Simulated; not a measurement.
**F_i (4-fold void) in YF3 (Pnma), charge 0**

Aim: the structure, spin and electronic states of F_i (4-fold void) in YF3 (Pnma) with charge 0. The model is a cell of 64 host atoms with 1 F put in.

Method: plane-wave PAW DFT, PBEsol; relaxation and single points of a defect supercell.

## Step 1: The starting structure

The cell holds 65 atoms: 16 Y and 49 F. Its edges and angles: a = 9.320 Å, b = 9.320 Å, c = 8.738 Å, α = 90.0°, β = 90.0°, γ = 85.6°. It derives from YF3 (space group Pnma). Nearest the centre at fractional (0.287, 0.217, 0.002): F65 at 0.00 Å, F9 at 1.80 Å, F43 at 1.81 Å, F53 at 1.81 Å, F19 at 1.82 Å, F63 at 2.27 Å, Y7 at 2.59 Å, Y37 at 2.59 Å.

Structure file:

```xyz
65
Lattice="6.3310 6.8394 0.0000 -6.3310 6.8394 0.0000 0.0000 0.0000 8.7381" Properties=species:S:1:pos:R:3 pbc="T T T"
Y    -2.3368    5.1295    4.1010
Y     3.9943    5.1295    4.1010
Y    -0.8287    1.7098    1.9165
Y    -0.8287    8.5492    1.9165
Y     0.8287    5.1295    2.4525
Y     0.8287   11.9689    2.4525
Y    -3.9943    8.5492    0.2680
Y     2.3368    8.5492    0.2680
F     1.0450    2.9878    1.6515
F     1.0450    9.8272    1.6515
F     2.1205    3.8515    3.8360
F     2.1205   10.6909    3.8360
F    -2.1205    7.2712    0.5330
F     4.2105    7.2712    0.5330
F    -1.0450    6.4075    2.7175
F     5.2860    6.4075    2.7175
F    -3.0192    8.5492    2.5753
F     3.3118    8.5492    2.5753
F    -0.1463    5.1295    0.3908
F    -0.1463   11.9689    0.3908
F     0.1463    1.7098    3.9782
F     0.1463    8.5492    3.9782
F    -3.3118    5.1295    1.7937
F     3.0192    5.1295    1.7937
F    -5.2860    7.2712    1.6515
F     1.0450    7.2712    1.6515
F    -4.2105    6.4075    3.8360
F     2.1205    6.4075    3.8360
F    -2.1205    2.9878    0.5330
F    -2.1205    9.8272    0.5330
F    -1.0450    3.8515    2.7175
F    -1.0450   10.6909    2.7175
Y    -2.3368    5.1295    8.4700
Y     3.9943    5.1295    8.4700
Y    -0.8287    1.7098    6.2855
Y    -0.8287    8.5492    6.2855
Y     0.8287    5.1295    6.8216
Y     0.8287   11.9689    6.8216
Y    -3.9943    8.5492    4.6370
Y     2.3368    8.5492    4.6370
F     1.0450    2.9878    6.0206
F     1.0450    9.8272    6.0206
F     2.1205    3.8515    8.2051
F     2.1205   10.6909    8.2051
F    -2.1205    7.2712    4.9020
F     4.2105    7.2712    4.9020
F    -1.0450    6.4075    7.0865
F     5.2860    6.4075    7.0865
F    -3.0192    8.5492    6.9444
F     3.3118    8.5492    6.9444
F    -0.1463    5.1295    4.7598
F    -0.1463   11.9689    4.7598
F     0.1463    1.7098    8.3472
F     0.1463    8.5492    8.3472
F    -3.3118    5.1295    6.1627
F     3.0192    5.1295    6.1627
F    -5.2860    7.2712    6.0206
F     1.0450    7.2712    6.0206
F    -4.2105    6.4075    8.2051
F     2.1205    6.4075    8.2051
F    -2.1205    2.9878    4.9020
F    -2.1205    9.8272    4.9020
F    -1.0450    3.8515    7.0865
F    -1.0450   10.6909    7.0865
F     0.4424    3.4526    0.0151
```

The host's dielectric constants go in as inputs: (2.82, 2.74, 2.68) for the electrons alone, (10.04, 9.91, 15.72) with the ions, from a response run on this crystal (DFPT, PBEsol) at that run's own cell.

The cell's shortest repeat is 8.7 Å.

The run is spin-polarised, with the moment locked to 1 μB.

## Step 2: Relaxation, PBEsol

Each atom starts 0.05 Å or so off its site in a random direction. Forces are taken at one point at (¼, ¼, ¼). The electron count is odd, so at least one spin is unpaired; this run locks the moment at 1 μB.

The input, q0_M1.relax/input.yaml:

```yaml
crystal:
  lattice:
    - [6.33103595, 6.83936158, 0.0]
    - [-6.33103595, 6.83936158, 0.0]
    - [0.0, 0.0, 4.36903083]
  atoms:
    - { symbol: "Y", position: [0.19045052, 0.55954948, 0.93865484] }
    - { symbol: "Y", position: [0.69045052, 0.05954948, 0.93865484] }
    - { symbol: "Y", position: [0.05954948, 0.19045052, 0.43865484] }
    - { symbol: "Y", position: [0.55954948, 0.69045052, 0.43865484] }
    - { symbol: "Y", position: [0.44045052, 0.30954948, 0.56134516] }
    - { symbol: "Y", position: [0.94045052, 0.80954948, 0.56134516] }
    - { symbol: "Y", position: [0.30954948, 0.94045052, 0.06134516] }
    - { symbol: "Y", position: [0.80954948, 0.44045052, 0.06134516] }
    - { symbol: F, position: [0.30095837, 0.13589913, 0.3780092] }
    - { symbol: F, position: [0.80095837, 0.63589913, 0.3780092] }
    - { symbol: F, position: [0.44904163, 0.11410087, 0.8780092] }
    - { symbol: F, position: [0.94904163, 0.61410087, 0.8780092] }
    - { symbol: F, position: [0.36410087, 0.69904163, 0.1219908] }
    - { symbol: F, position: [0.86410087, 0.19904163, 0.1219908] }
    - { symbol: F, position: [0.38589913, 0.55095837, 0.6219908] }
    - { symbol: F, position: [0.88589913, 0.05095837, 0.6219908] }
    - { symbol: F, position: [0.38655222, 0.86344778, 0.58945129] }
    - { symbol: F, position: [0.88655222, 0.36344778, 0.58945129] }
    - { symbol: F, position: [0.36344778, 0.38655222, 0.08945129] }
    - { symbol: F, position: [0.86344778, 0.88655222, 0.08945129] }
    - { symbol: F, position: [0.13655222, 0.11344778, 0.91054871] }
    - { symbol: F, position: [0.63655222, 0.61344778, 0.91054871] }
    - { symbol: F, position: [0.11344778, 0.63655222, 0.41054871] }
    - { symbol: F, position: [0.61344778, 0.13655222, 0.41054871] }
    - { symbol: F, position: [0.11410087, 0.94904163, 0.3780092] }
    - { symbol: F, position: [0.61410087, 0.44904163, 0.3780092] }
    - { symbol: F, position: [0.13589913, 0.80095837, 0.8780092] }
    - { symbol: F, position: [0.63589913, 0.30095837, 0.8780092] }
    - { symbol: F, position: [0.05095837, 0.38589913, 0.1219908] }
    - { symbol: F, position: [0.55095837, 0.88589913, 0.1219908] }
    - { symbol: F, position: [0.19904163, 0.36410087, 0.6219908] }
    - { symbol: F, position: [0.69904163, 0.86410087, 0.6219908] }
  supercell: [1, 1, 2]
  defects:
    - { interstitial: { symbol: F, position: [0.287349, 0.217469, 0.00173] } }
basis:
  ecutwfc: 420
  xc_grid: 2
hamiltonian:
  xc: pbesol
kpoints:
  mp_grid: { grid: [1, 1, 1], shift: [0.25, 0.25, 0.25] }
magnetization:
  spin_polarized: true
  initial_magnetization: 1
  spin_locking: { lock_magnetization: hard }
scf:
  occupations: { method: fixed }
  max_iter: 60
output:
  forces: true
  charged_corrections: { epsilon: [2.82, 2.74, 2.68], static_epsilon: [10.04, 9.91, 15.72] }
relax:
  f_tol: 0.02
  max_steps: 80
  random_displacement: { amplitude: 0.05, seed: 9636 }
checkpoint:
  write: "../q0_M1.relax.run"
  compress: false
  write_wavefunctions: true
  write_every: 100000
```

On the command line:

```
$ dft run input.yaml --threads 4 --pin off --max-ram 7536MiB --backend cpu --events-out ev --progress --plain --runs-dir out
```

Numbers of over 12 decimals in the logs are rounded to 6 here.

The log of the run:

```text
[... repeated set-up lines and file paths are left out, and long positions are rounded to six places ...]
Engine: dft, x86_64-unknown-linux-gnu
Pseudopotentials: kind: paw
Pseudopotential: Y, paw, valence charge 11, recommended cutoff 420 eV (normal), Y.paw
Pseudopotential: F, paw, valence charge 7, recommended cutoff 420 eV (normal), F.paw
Functional definition: PBEsol
  exchange = pbesol_x
  correlation = pbesol_c
Crystal: 65 atoms, lattice volume = 756.720 Å³
Basis set: ecut = 420 eV, 14795 PW (Γ), exchange–correlation on 128×128×120 points (8 copies of the dense FFT grid, shifted against one another)
Bands: 325, of which v1, the nominal top of the filled ones, is band 260 counted from 1 (259 counted from 0)
Symmetry: 1 space group operations
k-points: 1
Non-local potential: Y, projectors of the file, l = 0: 3, l = 1: 2, l = 2: 2, l = 3: 1
Non-local potential: F, projectors of the file, l = 0: 2, l = 1: 2, l = 2: 1
PAW form: soft (Blöchl's): semilocal exchange-correlation on the pseudo side does not see the compensation charge
PAW frozen core: Y, regenerated for the run's functional, and the local potential with it (the file was generated under x = pbe(κ = 0.804, μ = 0.219515), c = pbe(β = 0.066725))
PAW frozen core: F, regenerated for the run's functional, and the local potential with it (the file was generated under x = pbe(κ = 0.804, μ = 0.219515), c = pbe(β = 0.066725))
PAW one-centre angular grid: Y, 590 points (default); XC on 64 Gauss nodes
PAW one-centre angular grid: F, 110 points (default); XC on 64 Gauss nodes
Initial density: superposition of atomic densities (chi_scale 0.1, normalization cell, long waves kept (reshape's long-wave potential 0.24 eV rms))
Starting moments: Σ|m| = 1 μB on 65 of 65 sites
Initial wavefunctions: pseudopotential atomic-orbital guess
Functional: x = pbesol(κ = 0.804, μ = 0.123457), c = pbesol(β = 0.046)
SCF iter   1: F=—  HF=-100091.297372 eV  |F-HF|=—  |Δ(HF+E_count)|=         —  Δρ=6.24e-2 (↑6.24e-2 ↓6.01e-2)  dr2=1.28e2  dr2_m=9.44e-2  M=1.000 μB ∫|m|=1.035 μB  β_m=0.30  ethr=3.10e-3  ⟨swp⟩=5.0  Hψ=1906  notcnv=0  defer=114
preconditioner: auto → Resta (q_TF=auto, 2.562 Å⁻¹)  ε∞=4.4  [insulator: Δε(μ)=0.121 eV  Ē_g=16.074 eV  n_scr=218 (ndim 8)  ℏωp=29.8 eV  f_vac=0.000  ε∞_Penn≈4.4]
spin=Collinear: Resta preconditioning applied to the charge; magnetization (m = ρ↑ − ρ↓) channel mixes plain (no charge-response kernel on spin).
SCF iter   2: F=—  HF=-100071.846529 eV  |F-HF|=—  |Δ(HF+E_count)|=    1.95e1  Δρ=2.90e-2 (↑2.90e-2 ↓2.55e-2)  dr2=2.05e1  dr2_m=1.00e0  M=1.000 μB ∫|m|=1.083 μB  β_m=0.35  ethr=3.10e-3  ⟨swp⟩=3.5  Hψ=1210  notcnv=0  defer=122
SCF iter   3: F=—  HF=-100067.654683 eV  |F-HF|=—  |Δ(HF+E_count)|=    4.19e0  Δρ=1.64e-2 (↑1.42e-2 ↓1.64e-2)  dr2=6.90e0  dr2_m=5.71e-1  M=1.000 μB ∫|m|=1.081 μB  β_m=0.47  ethr=3.10e-3  ⟨swp⟩=2.5  Hψ=1004  notcnv=0  defer=117
SCF iter   4: F=—  HF=-100066.012205 eV  |F-HF|=—  |Δ(HF+E_count)|=    1.64e0  Δρ=6.11e-3 (↑5.27e-3 ↓6.11e-3)  dr2=1.27e0  dr2_m=4.28e-2  M=1.000 μB ∫|m|=1.088 μB  β_m=0.53  ethr=1.33e-3  ⟨swp⟩=3.0  Hψ=1231  notcnv=0  defer=126
SCF iter   5: F=—  HF=-100065.783272 eV  |F-HF|=—  |Δ(HF+E_count)|=   2.29e-1  Δρ=2.75e-3 (↑2.52e-3 ↓2.75e-3)  dr2=1.84e-1  dr2_m=1.94e-3  M=1.000 μB ∫|m|=1.100 μB  β_m=0.63  ethr=2.45e-4  ⟨swp⟩=3.5  Hψ=1147  notcnv=0  defer=127
SCF iter   6: F=—  HF=-100065.795932 eV  |F-HF|=—  |Δ(HF+E_count)|=   1.27e-2  Δρ=1.60e-3 (↑1.32e-3 ↓1.60e-3)  dr2=4.77e-2  dr2_m=2.71e-3  M=1.000 μB ∫|m|=1.102 μB  β_m=0.66  ethr=3.55e-5  ⟨swp⟩=3.0  Hψ=931  notcnv=0  defer=127
SCF iter   7: F=—  HF=-100065.801936 eV  |F-HF|=—  |Δ(HF+E_count)|=   6.00e-3  Δρ=6.15e-4 (↑3.89e-4 ↓6.15e-4)  dr2=4.57e-3  dr2_m=5.02e-4  M=1.000 μB ∫|m|=1.100 μB  β_m=0.70  ethr=9.19e-6  ⟨swp⟩=3.0  Hψ=1191  notcnv=0  defer=127
SCF iter   8: F=—  HF=-100065.805028 eV  |F-HF|=—  |Δ(HF+E_count)|=   3.09e-3  Δρ=3.59e-4 (↑2.48e-4 ↓3.59e-4)  dr2=1.57e-3  dr2_m=1.07e-4  M=1.000 μB ∫|m|=1.099 μB  β_m=0.70  ethr=8.80e-7  ⟨swp⟩=2.5  Hψ=1086  notcnv=0  defer=127
SCF iter   9: F=—  HF=-100065.805424 eV  |F-HF|=—  |Δ(HF+E_count)|=   3.95e-4  Δρ=5.23e-5 (↑5.23e-5 ↓4.99e-5)  dr2=7.17e-5  dr2_m=2.72e-6  M=1.000 μB ∫|m|=1.099 μB  β_m=0.83  ethr=3.03e-7  ⟨swp⟩=2.0  Hψ=1021  notcnv=0  defer=127
SCF iter  10: F=-100065.805484 eV  HF=-100065.805484 eV  |F-HF|=4.73e-7  |Δ(HF+E_count)|=   6.04e-5  Δρ=1.82e-5 (↑1.67e-5 ↓1.82e-5)  dr2=7.00e-6  dr2_m=8.60e-8  M=1.000 μB ∫|m|=1.099 μB  ethr=1.93e-9  ⟨swp⟩=2.0  Hψ=2197  notcnv=0
SCF 1 converged in 10 iterations: F = -100065.805484 eV  dr2 = 7.00e-6
  greatest PAW one-centre occupation: 0.993 electrons in one spin orbital (limit 2), on the Y atom at site 7 (counted from 0), in its partial waves of l = 0
relax step   1: F+E_penalty+E_count = -100065.80548352 eV  Δ(F+E_penalty+E_count) = +0.000e0 eV  max|allowed force component| = 6.635e0 eV/Å  Δτ_max = 0.0000 Å  (10 SCF iters, dr2 threshold 1.00e-5 eV, accepted)
[... the SCF cycles and remarks between the steps are left out from here to the last step ...]
relax step   2: F+E_penalty+E_count = -100069.19086831 eV  Δ(F+E_penalty+E_count) = -3.385e0 eV  max|allowed force component| = 1.812e0 eV/Å  Δτ_max = 0.1973 Å  (7 SCF iters, dr2 threshold 1.00e-4 eV, accepted)
relax step   3: F+E_penalty+E_count = -100069.80345781 eV  Δ(F+E_penalty+E_count) = -6.126e-1 eV  max|allowed force component| = 4.787e-1 eV/Å  Δτ_max = 0.2000 Å  (7 SCF iters, dr2 threshold 1.00e-4 eV, accepted)
relax step   4: F+E_penalty+E_count = -100069.73200796 eV  Δ(F+E_penalty+E_count) = +7.145e-2 eV  max|allowed force component| = 8.668e-1 eV/Å  Δτ_max = 0.2000 Å  (8 SCF iters, dr2 threshold 1.60e-5 eV, rejected (line search))
relax step   5: F+E_penalty+E_count = -100069.87089403 eV  Δ(F+E_penalty+E_count) = -6.744e-2 eV  max|allowed force component| = 1.789e-1 eV/Å  Δτ_max = 0.0854 Å  (9 SCF iters, accepted)
relax step   6: F+E_penalty+E_count = -100069.88269367 eV  Δ(F+E_penalty+E_count) = -1.180e-2 eV  max|allowed force component| = 2.153e-1 eV/Å  Δτ_max = 0.1000 Å  (8 SCF iters, dr2 threshold 2.23e-6 eV, accepted)
relax step   7: F+E_penalty+E_count = -100069.90390700 eV  Δ(F+E_penalty+E_count) = -2.121e-2 eV  max|allowed force component| = 2.505e-1 eV/Å  Δτ_max = 0.1474 Å  (8 SCF iters, dr2 threshold 6.48e-6 eV, accepted)
relax step   8: F+E_penalty+E_count = -100069.94001649 eV  Δ(F+E_penalty+E_count) = -3.611e-2 eV  max|allowed force component| = 2.603e-1 eV/Å  Δτ_max = 0.1959 Å  (7 SCF iters, dr2 threshold 6.28e-5 eV, accepted)
[...]
relax step  14: F+E_penalty+E_count = -100070.09991633 eV  Δ(F+E_penalty+E_count) = -1.155e-2 eV  max|allowed force component| = 8.983e-2 eV/Å  Δτ_max = 0.1500 Å  (9 SCF iters, dr2 threshold 5.63e-7 eV, accepted)
relax step  15: F+E_penalty+E_count = -100070.11688972 eV  Δ(F+E_penalty+E_count) = -1.697e-2 eV  max|allowed force component| = 3.752e-1 eV/Å  Δτ_max = 0.1950 Å  (8 SCF iters, dr2 threshold 1.59e-6 eV, accepted)
relax step  16: F+E_penalty+E_count = -100070.13493975 eV  Δ(F+E_penalty+E_count) = -1.805e-2 eV  max|allowed force component| = 6.483e-1 eV/Å  Δτ_max = 0.1929 Å  (6 SCF iters, dr2 threshold 1.00e-4 eV, accepted)
relax step  17: F+E_penalty+E_count = -100070.25791697 eV  Δ(F+E_penalty+E_count) = -1.230e-1 eV  max|allowed force component| = 1.802e-1 eV/Å  Δτ_max = 0.2000 Å  (7 SCF iters, dr2 threshold 1.00e-4 eV, accepted)
relax step  18: F+E_penalty+E_count = -100070.27362885 eV  Δ(F+E_penalty+E_count) = -1.571e-2 eV  max|allowed force component| = 1.963e-1 eV/Å  Δτ_max = 0.1220 Å  (8 SCF iters, dr2 threshold 2.51e-6 eV, accepted)
relax step  19: F+E_penalty+E_count = -100070.27030552 eV  Δ(F+E_penalty+E_count) = +3.323e-3 eV  max|allowed force component| = 2.555e-1 eV/Å  Δτ_max = 0.0316 Å  (7 SCF iters, dr2 threshold 2.98e-6 eV, rejected (line search))
relax step  20: F+E_penalty+E_count = -100070.27853965 eV  Δ(F+E_penalty+E_count) = -4.911e-3 eV  max|allowed force component| = 3.781e-2 eV/Å  Δτ_max = 0.0158 Å  (9 SCF iters, accepted)
SCF iter   1: F=—  HF=-100070.277153 eV  |F-HF|=—  |Δ(HF+E_count)|=         —  Δρ=5.36e-4 (↑1.83e-4 ↓5.36e-4)  dr2=6.15e-4  dr2_m=6.72e-4  M=1.000 μB ∫|m|=1.107 μB  β_m=0.30  ethr=1.67e-6  ⟨swp⟩=4.0  Hψ=1367  notcnv=0  defer=127
SCF iter   2: F=—  HF=-100070.277264 eV  |F-HF|=—  |Δ(HF+E_count)|=   1.12e-4  Δρ=3.74e-4 (↑1.35e-4 ↓3.74e-4)  dr2=2.71e-4  dr2_m=3.49e-4  M=1.000 μB ∫|m|=1.107 μB  β_m=0.64  ethr=1.19e-7  ⟨swp⟩=1.5  Hψ=938  notcnv=0  defer=118
SCF iter   3: F=—  HF=-100070.277413 eV  |F-HF|=—  |Δ(HF+E_count)|=   1.49e-4  Δρ=9.32e-5 (↑3.82e-5 ↓9.32e-5)  dr2=7.99e-5  dr2_m=1.04e-5  M=1.000 μB ∫|m|=1.107 μB  β_m=0.52  ethr=5.23e-8  ⟨swp⟩=2.0  Hψ=1023  notcnv=0  defer=115
SCF iter   4: F=—  HF=-100070.278781 eV  |F-HF|=—  |Δ(HF+E_count)|=   1.37e-3  Δρ=1.67e-5 (↑1.67e-5 ↓1.65e-5)  dr2=2.81e-6  dr2_m=6.50e-7  M=1.000 μB ∫|m|=1.107 μB  β_m=0.62  ethr=1.54e-8  ⟨swp⟩=2.0  Hψ=1022  notcnv=0  defer=115
SCF iter   5: F=—  HF=-100070.278781 eV  |F-HF|=—  |Δ(HF+E_count)|=   6.46e-8  Δρ=5.92e-6 (↑5.57e-6 ↓5.92e-6)  dr2=5.58e-7  dr2_m=1.81e-8  M=1.000 μB ∫|m|=1.107 μB  β_m=0.58  ethr=5.42e-10  ⟨swp⟩=2.0  Hψ=1022  notcnv=0  defer=115
iter 6 did not close the SCF: its close was put off for a magnetic moment that had not settled (scf_convergence_deferred on its scf_iter line)
SCF iter   6: F=-100070.278781 eV  HF=-100070.278781 eV  |F-HF|=5.73e-9  |Δ(HF+E_count)|=   6.71e-8  Δρ=1.96e-6 (↑1.25e-6 ↓1.96e-6)  dr2=6.39e-8  dr2_m=3.32e-9  M=1.000 μB ∫|m|=1.107 μB  β_m=0.69  ethr=1.93e-11  ⟨swp⟩=2.0  Hψ=2199  notcnv=0
SCF iter   7: F=-100070.278781 eV  HF=-100070.278781 eV  |F-HF|=3.46e-9  |Δ(HF+E_count)|=   1.09e-8  Δρ=8.55e-7 (↑6.74e-7 ↓8.55e-7)  dr2=1.52e-8  dr2_m=4.60e-10  M=1.000 μB ∫|m|=1.107 μB  ethr=1.23e-11  ⟨swp⟩=1.0  Hψ=1680  notcnv=0
SCF 21 converged in 7 iterations: F = -100070.278781 eV  dr2 = 1.52e-8
relax step  21: F+E_penalty+E_count = -100070.27878091 eV  Δ(F+E_penalty+E_count) = -2.413e-4 eV  max|allowed force component| = 1.641e-2 eV/Å  Δτ_max = 0.0073 Å  (7 SCF iters, accepted)
NSCF: frozen V_eff on 1 k-points
the band table was solved once a step of the walk had ended and its energy, with any forces and stress, was formed, with the checks that follow a solve (2685 applications of the Hamiltonian). They found nothing against the state; [...]
SCF converged after 7 iterations
Stability checked in part: among states of this total moment the steps that led to this state did not find it unstable. No probe was made; neither looks for a lower state of another moment (fixed_total_moment; see scf.lower_state_search)
Magnetization: 1.0000 μB (260.0000 up, 259.0000 down)
Absolute magnetization: 1.1080 μB (∫|ρ↑−ρ↓|, with the PAW one-centre terms)
Spin contamination: 0.0021 ħ² per cell (⟨S²⟩ above its minimum at these occupations)
Per-site moments (μB) at R_I (Å): [(-9.650240275573621e-5, 0.924926), (-1.5911031793436794e-5, 0.916089), (-6.1225178782492006e-6, 0.935208), [... 62 left out ...]
Free energy (F): -100070.278781 eV
Harris-Foulkes:  -100070.278781 eV  (|F-HF|=3.46e-9)
Internal energy: -100070.278781 eV  (E = F + TS)
E sigma→0 (E₀):  -100070.278781 eV
Fermi energy:    5.998007 (↑ 5.998007, ↓ 5.800927) eV
--- Per-component energies (eV) ---
  E_band       = -2516.907507
  E_kinetic    = 15015.138541
  E_local      = -32936.027491  (includes V_loc(G=0)·N_el)
  E_nonlocal   = 4432.287488
  E_hartree    = 11628.733419
  E_xc         = -6632.927916
  E_vxc        = -8183.856006  (∫ρ·V_xc dr)
  E_paw        = -53867.250893  (= ΣΔE_a)
  E_vpaw       = -4102.017638  (= ΣTr[D̂ρ^β])
  E_aug_tail   = 0.100166  (compensation charges beyond the density's cutoff)
  E_ewald      = -37714.792149
  E_core_change = 4.460054  (= ΣΔE_core)
  E_smearing   = -0.000000  (= −TS)
  E_closure    = -0.000000  (closes the sum)
  Σ components = -100070.278781   (vs F -100070.278781, Δ=0.00e0)
--- Forces (eV/Å), atoms counted from 1 ---
  atom   1  Y      0.00347781     0.00061555     0.00427716
  atom   2  Y      0.00129005    -0.00132526     0.00101491
  [... 4 atoms left out ...]
  atom   7  Y      0.00043591    -0.00647584    -0.00186838
  [... 1 atom left out ...]
  atom   9  F     -0.00003336     0.00703326    -0.00633842
  [... 9 atoms left out ...]
  atom  19  F     -0.00826324     0.00721519     0.00303492
  [... 9 atoms left out ...]
  atom  29  F      0.00114867     0.00366022    -0.00238963
  [... 7 atoms left out ...]
  atom  37  Y     -0.00517314     0.00372687    -0.01325374
  [... 3 atoms left out ...]
  atom  41  F     -0.00046606     0.00418327     0.00273123
  [... 1 atom left out ...]
  atom  43  F     -0.01351827     0.00202538     0.00249727
  [... 9 atoms left out ...]
  atom  53  F      0.00101380     0.00094939    -0.00078025
  [... 9 atoms left out ...]
  atom  63  F      0.00215629     0.00326117     0.00534937
  [... 1 atom left out ...]
  atom  65  F      0.01082740    -0.01113068    -0.00749642
  max |Σ_I F_I| component: 1.19e-4 eV/Å
--- Band table (eV) ---
  k-point 0 ↑: bands = ["-32.9090", "-32.8601", "-32.8407", "-32.8307", [... 317 left out ...] "15.7649", "15.7912", "15.8170", "15.8288"]
  k-point 0 ↓: bands = ["-32.9113", "-32.8603", "-32.8407", "-32.8307", [... 317 left out ...] "15.7671", "15.7934", "15.8183", "15.8310"]
--- Relaxed structure (21 steps of the walk, 18 accepted, 0 SCFs on fresh bases) ---
  F+E_penalty+E_count = -100070.27878091 eV   max|allowed force component| = 1.641e-2 eV/Å
  atoms:
    - { symbol: Y, position: [0.188042, 0.558806, 0.466458] }
    - { symbol: Y, position: [0.690788, 0.056383, 0.464760] }
    [... 4 atoms left out ...]
    - { symbol: Y, position: [0.307736, 0.938703, 0.030695] }
    [... 1 atom left out ...]
    - { symbol: F, position: [0.299479, 0.124315, 0.199749] }
    [... 9 atoms left out ...]
    - { symbol: F, position: [0.340027, 0.461636, 0.105444] }
    [... 9 atoms left out ...]
    - { symbol: F, position: [0.049790, 0.387340, 0.058441] }
    [... 7 atoms left out ...]
    - { symbol: Y, position: [0.446785, 0.300971, 0.763978] }
    [... 3 atoms left out ...]
    - { symbol: F, position: [0.298417, 0.133026, 0.685567] }
    [... 1 atom left out ...]
    - { symbol: F, position: [0.459492, 0.086205, 0.913879] }
    [... 9 atoms left out ...]
    - { symbol: F, position: [0.137995, 0.114199, 0.955727] }
    [... 9 atoms left out ...]
    - { symbol: F, position: [0.201359, 0.363082, 0.809368] }
    [... 1 atom left out ...]
    - { symbol: F, position: [0.393155, 0.282305, 0.015387] }
```

Elapsed: 5.9 min, on 4 threads of AMD EPYC 7R13 (Zen 3), shared host; peak memory 2.9 GiB; 23 min of CPU time.

[end of part 1 of 2]

[Logs are printed without paths, hosts, clocks, repeated set-up lines and the standing remarks that a program may print on its own settings, such as how far it seeks lower states.]

[Hosts, paths, dates, database ids (printed as entryN), source tags and the programs' standing remarks are cut or masked in the printed files.]

[A defect's name tells the site on which it was built; relaxed atoms can leave that site.]

[For some hosts the program warned that the k-mesh of the response run may be too coarse for force constants and the static dielectric constant; such warnings are not shown here.]
